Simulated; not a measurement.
# CaO (Fm-3m): Ca_i (8-fold void), q = +1, part 2 of 2

Aim: the structure, spin and electronic states of Ca_i (8-fold void) in CaO (Fm-3m) with charge +1. The model is a cell of 54 host atoms with 1 Ca put in.

Plane-wave PAW DFT, r2SCAN; relaxation and single points of a defect supercell at fixed charge in a uniform background.

So far: The starting structure; Relaxing the atoms, r2SCAN.

**3. Single point on the relaxed structure**

Level of this step: plane-wave PAW DFT, r2SCAN; single point of a charged defect supercell on the structure relaxed with r2SCAN; PAW set soft_1.

The relaxed structure is kept and the sampling changed to a 2×2×2 shifted mesh. This run also reports how far each state near the gap is spread, and the spin density at the nuclei.

The sampling is now a 2×2×2 shifted mesh.

Input file qp1_M1.point/input.yaml:

```yaml
crystal:
  checkpoint: "../qp1_M1.relax.run"
  host: checkpoint
total_charge: 1
basis:
  ecutwfc: 500
  xc_grid: 2
hamiltonian:
  xc: r2scan
  pseudopotentials: { kind: paw, paw: { folder: soft_1 } }
kpoints:
  mp_grid: { grid: [2, 2, 2], shift: [0.5, 0.5, 0.5] }
magnetization:
  spin_polarized: true
  initial_magnetization: 1
  spin_locking: { lock_magnetization: hard }
scf:
  occupations: { method: fermi_dirac, width: 0.01 }
  max_iter: 80
output:
  forces: true
  eigenvalues: true
  charged_corrections:
    epsilon: 3.85
    static_epsilon: 16.67
    defect_position: [0.083333, 0.75, 0.75]
  eigenstates: { localisation: true }
  populations: true
  efg: {}
checkpoint:
  read: "../qp1_M1.relax.run"
  write: "../qp1_M1.point.run"
  compress: false
  write_wavefunctions: false
  write_every: 100000
```

Started as:

```sh
$ dft run input.yaml --threads 8 --pin off --max-ram 15073MiB --backend cpu --events-out ev --progress --plain --runs-dir out
```

Numbers of over 12 decimals in the logs are rounded to 6 here.

Log:

```text
[...]
crystal.checkpoint: the structure is that of <dir>, a `relax` run, at its step 9: its result, under r2scan at a charge of 1 e; 55 atoms read, 0 with a starting moment; crystal.structure_sha256 for this input is
[...]
Crystal: 55 atoms, lattice volume = 744.345 Å³
Basis set: ecut = 500 eV, 18883 PW (Γ), exchange–correlation on 150×150×150 points (8 copies of the dense FFT grid, shifted against one another)
Bands: 276, of which v1, the nominal top of the filled ones, is band 221 counted from 1 (220 counted from 0)
Symmetry: 1 space group operations
[...]
k-points: 4 of 8 (time reversal used)
[...]
Stability of the state it starts from, as read at its close in the collinear treatment: not read, because the mixer in use, unlike msr1, does not test its closes by its own steps (another_mixer); its run was given moments
Starting moments: Σ|m| = 1 μB on 55 of 55 sites; this step starts from the density that it was given
[...]
SCF iter  10: F=-66466.355556 eV  HF=-66466.355556 eV  |F-HF|=5.50e-9  |Δ(HF+E_count)|=   3.13e-9  Δρ=1.35e-6 (↑1.31e-6 ↓1.35e-6)  dr2=2.77e-8  dr2_τ=8.80e-10  dr2_m=2.50e-10  M=1.000 μB ∫|m|=1.084 μB  ethr=1.86e-11  ⟨swp⟩=3.0  Hψ=5274  notcnv=0
SCF 1 converged in 10 iterations: F = -66466.355556 eV  dr2 = 2.77e-8
[...]
this state was not tested for a lower state beside it, because the mixer in use, unlike msr1, does not test its closes by its own steps (another_mixer; see scf.mixing.algorithm and scf.lower_state_search)
SCF converged after 10 iterations
Magnetization: 1.0000 μB (221.0000 up, 220.0000 down)
Absolute magnetization: 1.0863 μB (∫|ρ↑−ρ↓|, with the PAW one-centre terms)
[...]
Per-site moments (μB) at R_I (Å): [(0.010640, 0.984288), (-0.000469771, 0.976447), (0.010438, 0.978206), [... 52 left out ...]
Free energy (F): -66466.355556 eV
[...]
Internal energy: -66466.355380 eV  (E = F + TS)
E sigma→0 (E₀):  -66466.355468 eV
Entropy (-TS):   -0.000176 eV (-0.003 meV/atom)
Fermi energy:    12.166440 (↑ 12.236629, ↓ 9.893453) eV
[...]
--- Forces (eV/Å), atoms counted from 1 ---
  atom   1  Ca     0.02824993     0.05561421     0.05323414
  atom   2  O      0.01431239    -0.01506312    -0.01474087
  [... 2 atoms left out ...]
  atom   5  Ca     0.02029566    -0.07704301     0.07463977
  [... 6 atoms left out ...]
  atom  12  O     -0.03720399    -0.12167733     0.09624550
  atom  13  Ca     0.01977306     0.07796521    -0.07780018
  [... 2 atoms left out ...]
  atom  16  O     -0.03654568     0.10208243    -0.12084603
  atom  17  Ca    -0.05915241    -0.07109808    -0.07239998
  atom  18  O      0.03340103    -0.14160552    -0.13403266
  [... 14 atoms left out ...]
  atom  33  Ca    -0.03024195    -0.05891756     0.05771873
  [... 1 atom left out ...]
  atom  35  Ca    -0.05129308     0.04427004     0.04186221
  [... 18 atoms left out ...]
  atom  54  O      0.03638685     0.11019829     0.10921736
  atom  55  Ca     0.06204129     0.04900789     0.04607192
  max |Σ_I F_I| component: 2.58e-2 eV/Å
--- PAW observables at the nuclei: V_zz in 10²¹ V/m², potentials from the cell's mean, atoms counted from 1 ---
  [... 8 lines on atoms farther from the defect left out ...]
  atom   5  Ca V_zz =    +5.467456   η = 0.0511   by run symmetry: allowed
            electrostatic potential = -2216.635693 V   contact ρ = 41614.401777 e/Å³   contact ρ_s (e/Å³): all electrons -0.047319, valence -0.005786
  [... 12 lines on atoms farther from the defect left out ...]
  atom  12  O  V_zz =    -2.002035   η = 0.0618   by run symmetry: allowed
[...]
atom  13  Ca V_zz =    +5.449939   η = 0.0495   by run symmetry: allowed
[...]
atom  16  O  V_zz =    -2.008605   η = 0.0601   by run symmetry: allowed
[...]
atom  17  Ca V_zz =    +5.597596   η = 0.0426   by run symmetry: allowed
[...]
atom  18  O  V_zz =    -1.909764   η = 0.0147   by run symmetry: allowed
[...]
atom  33  Ca V_zz =    +0.226786   η = 0.2457   by run symmetry: allowed
[...]
atom  35  Ca V_zz =    +5.577029   η = 0.0375   by run symmetry: allowed
[...]
atom  54  O  V_zz =    -1.944257   η = 0.0418   by run symmetry: allowed
[...]
atom  55  Ca V_zz =    +0.889891   η = 0.4798   by run symmetry: allowed
[...]
--- Charged-cell corrections in eV (Makov–Payne, q = +1.000 e, ε = 3.850 of the electrons, 16.670 with the ions) ---
[...]
E_corr1          = +0.595995  (monopole, q²α_M/2εL)
  F Makov-Payne    = n/a  (the rows are of the electrons' constant alone; dft place-levels tells what screens the charge)
[...]
--- Band table (eV; the first three rows and the last of 8) ---
[...]
[... further k-points left out ...]
--- Löwdin populations: 55 sites ---
  site symbol       q [e]    m [muB]
     0     Ca      8.3331     0.0009
     1      O      7.3620    -0.0013
  [... 2 atoms left out ...]
     4     Ca      8.3028     0.0013
  [... 6 atoms left out ...]
    11      O      7.3483    -0.0005
    12     Ca      8.3029     0.0013
  [... 2 atoms left out ...]
    15      O      7.3483    -0.0005
    16     Ca      8.3016     0.0013
    17      O      7.3483     0.0001
  [... 14 atoms left out ...]
    32     Ca      8.3328     0.0009
  [... 1 atom left out ...]
    34     Ca      8.3023     0.0013
  [... 18 atoms left out ...]
    53      O      7.3487    -0.0004
    54     Ca      8.2320     0.0018
  spilling = 0.020942 (of n_electrons = 441.000000)
```

It took 4.3 min on 8 threads of Arm Neoverse N1, shared host; peak memory 8.9 GiB.

Under r2SCAN at a 2×2×2 shifted mesh the largest force component on this structure is 0.14 eV/Å, so it isn't at rest in these settings.

From eigenstates.tsv, first k-point; energies on the run's zero. The participation number counts the atoms that a state is spread over, of 55; bands count from 0.

| spin | band | energy (eV) | occupation | participation | largest share on | share |
| --- | --- | --- | --- | --- | --- | --- |
| down | 214 | 7.357 | 1.00 | 21.1 | O6 | 0.09 |
| down | 215 | 7.408 | 1.00 | 14.2 | O38 | 0.19 |
| down | 216 | 7.417 | 1.00 | 13.6 | O26 | 0.16 |
| down | 217 | 7.522 | 1.00 | 15.0 | O46 | 0.16 |
| down | 218 | 7.641 | 1.00 | 18.1 | O46 | 0.13 |
| down | 219 | 7.643 | 1.00 | 17.1 | O46 | 0.13 |
| down | 220 | 12.274 | 0.00 | 36.3 | Ca55 | 0.07 |
| down | 221 | 12.335 | 0.00 | 40.3 | Ca55 | 0.06 |
| down | 222 | 12.530 | 0.00 | 41.4 | Ca17 | 0.06 |
| down | 223 | 12.772 | 0.00 | 35.1 | Ca35 | 0.08 |
| down | 224 | 12.793 | 0.00 | 36.3 | Ca5 | 0.06 |
| up | 215 | 7.406 | 1.00 | 14.1 | O38 | 0.19 |
| up | 216 | 7.416 | 1.00 | 13.5 | O26 | 0.16 |
| up | 217 | 7.520 | 1.00 | 14.9 | O46 | 0.16 |
| up | 218 | 7.641 | 1.00 | 18.1 | O46 | 0.13 |
| up | 219 | 7.644 | 1.00 | 17.0 | O46 | 0.13 |
| up | 220 | 12.185 | 0.99 | 33.4 | Ca55 | 0.09 |
| up | 221 | 12.288 | 0.01 | 39.5 | Ca55 | 0.06 |
| up | 222 | 12.489 | 0.00 | 41.3 | Ca17 | 0.06 |
| up | 223 | 12.711 | 0.00 | 34.6 | Ca35 | 0.08 |
| up | 224 | 12.750 | 0.00 | 35.9 | Ca5 | 0.07 |
| up | 225 | 13.019 | 0.00 | 36.8 | Ca17 | 0.07 |

Löwdin populations of the atoms near the centre, and their excess over far atoms of the same element, which can also hold differences between inequivalent host sites (the log counts sites from 0):

| atom | distance from the centre (Å) | electrons | excess |
| --- | --- | --- | --- |
| Ca55 | 0.01 | 8.232 | -0.099 |
| O18 | 2.12 | 7.348 | -0.013 |
| O54 | 2.12 | 7.349 | -0.013 |
| O16 | 2.13 | 7.348 | -0.013 |
| O12 | 2.13 | 7.348 | -0.013 |
| Ca5 | 2.47 | 8.303 | -0.028 |
| Ca13 | 2.47 | 8.303 | -0.028 |
| Ca35 | 2.48 | 8.302 | -0.028 |

The atoms' spheres hold 0.36 of the 1 μB, none over 0.04 μB.

Contact couplings A = (2/3) μ0 ge μB gN μN ρs / (2S h), for each element's most abundant magnetic isotope:

| atom | isotope | distance from the centre (Å) | contact spin density (e/Å³) | A (MHz) |
| --- | --- | --- | --- | --- |
| Ca35 | 43Ca | 2.48 | -0.0478 | 2.1 |
| Ca13 | 43Ca | 2.47 | -0.0474 | 2.1 |
| Ca5 | 43Ca | 2.47 | -0.0473 | 2.1 |
| Ca17 | 43Ca | 2.48 | -0.0467 | 2.1 |
| Ca9 | 43Ca | 5.22 | -0.0334 | 1.5 |
| Ca53 | 43Ca | 5.22 | -0.0304 | 1.4 |
| Ca51 | 43Ca | 5.22 | -0.0292 | 1.3 |
| Ca47 | 43Ca | 5.22 | -0.0292 | 1.3 |
| Ca1 | 43Ca | 3.98 | -0.0291 | 1.3 |
| Ca23 | 43Ca | 4.00 | -0.0281 | 1.3 |

From the caveats of place-levels on the r2SCAN run of this state at a 2×2×2 shifted mesh, each cut to its opening words:

- charge +1 (1 μB): how wide its charge is, is not read beside other atoms or cores, and a band state would take no correction
- charge +1 (1 μB): its alignment with the host at atomic sites is doubtful: the mean over the far sites moves by -0.0699 eV from their farther parts to their nearer, more than [...]
- charge +1 (1 μB): its moments are held at its close (magnetization.spin_locking), by a field of 0.019 eV a Bohr magneton, and its energy and levels are of the state that this [...]
- charge +1 (1 μB): flagged: stability check not made

**4. Outcome**

```json
{
 "charge": "+1",
 "total moment": "1.00 μB, locked in the input",
 "energy gained in the first finished relaxation of this state as set up": "6.51 eV, from the start as set up",
 "largest displacement from the places given at the start": "0.40 Å",
 "neighbours of Ca55": "O 2.12, O 2.12, O 2.13, O 2.13, Ca 2.47, Ca 2.47, Ca 2.48, Ca 2.48 Å",
 "states at the filling edge": "highest filled above lowest empty"
}
```

In words: At charge +1 the cell relaxes by 6.51 eV from its start (a figure that depends in part on that start) in its first finished relaxation; after the last one (r2SCAN) atoms stand up to 0.40 Å from the places given at the start. place-levels (r2SCAN) holds charge +1 at 1 μB, and puts (+2/+1) at 3.96 eV and (+1/0) at 4.15 eV above the valence top, with a gap of 4.20 eV. The energy fell by 6.514 eV from the randomly displaced start; against the sites as typed, Ca35 ends farthest off, by 0.40 Å, once the mean shift is taken out. Against a neutral run at the same places, place-levels reads the difference in charge as wide (2.87 Å where it is widest against the cell, wide from 1.44 Å); the carrier so read can be that of either run. Under r2SCAN at a 2×2×2 shifted mesh, the highest filled level lies above the lowest empty one, over k-points or spin channels, under a smearing of 0.01 eV. Under r2SCAN the spin or a carrier reads as spread out; as far as it is, those hyperfine couplings shrink as the cell grows and aren't those of a centre alone. Limits: r2SCAN makes the gap too small and tends to spread out bound carriers; force components of up to 0.14 eV/Å remain in a run at the final settings.

[Logs are printed without paths, hosts, clocks, repeated set-up lines and the standing remarks that a program may print on its own settings, such as how far it seeks lower states.]

[Hosts, paths, dates, database ids (printed as entryN), source tags and the programs' standing remarks are cut or masked in the printed files.]

[A defect's name tells the site on which it was built; relaxed atoms can leave that site.]

[For some hosts the program warned that the k-mesh of the response run may be too coarse for force constants and the static dielectric constant; such warnings are not shown here.]
